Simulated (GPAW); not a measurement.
An input for GPAW 26.7.0 (InF3 (R-3c)):

```python
import json
import numpy as np
from gpaw.mpi import world
from gpaw.response.g0w0 import G0W0

gw = G0W0('full.gpw',
    filename='gw',
    kpts=[0, 11],
    bands=(32, 36),
    ecut=96,
    nbands=245,
    integrate_gamma='WS',
    frequencies={'type': 'nonlinear', 'domega0': 0.1, 'omega2': 15.0},
    eta=0.1,
    nblocksmax=True)
gw.calculate()
res = {mode: {k: v for k, v in r.items() if k != 'sigma_eskwn'}
       for mode, r in gw.all_results.items()}

if world.rank == 0:
    with open('result.json', 'w') as f:
        json.dump(res, f, default=lambda x: x.tolist())
```

```sh
mpirun -n 12 gpaw python run.py
```

The stored states that it reads are on a 4×4×4 mesh. Symmetry: R-3c, No. 167, trigonal system. The conventional cell has a = 5.204 Å, b = 5.204 Å, c = 14.723 Å, α = 90.00°, β = 90.00°, γ = 120.00°. Nearest to In lie 6 F at 2.08 Å. Nearest to F lie 2 In at 2.08 Å. Farther neighbours and most contacts between anions are not listed.

**Question.** How long will it take on 12 MPI ranks of AMD EPYC 7R43, shared host, and how much memory?

It took 16 min; on shared hardware allow 8.2 min to 33 min. Peak host memory was 6.1 GiB.

The screening grows as filled bands × empty bands × pairs of k points, times the square of the screening basis for the matrix.

[Paths, hosts, dates, memory and timing lines, banners, echoed tables and standing remarks are left out of the program output.]

[Logs are printed without paths, hosts, clocks, repeated set-up lines and the standing remarks that a program may print on its own settings, such as how far it seeks lower states.]

[Runs of the session that timed out or met a known fault of the program may be left out.]

[Hosts, paths, dates, database ids (printed as entryN), source tags and the programs' standing remarks are cut or masked in the printed files.]
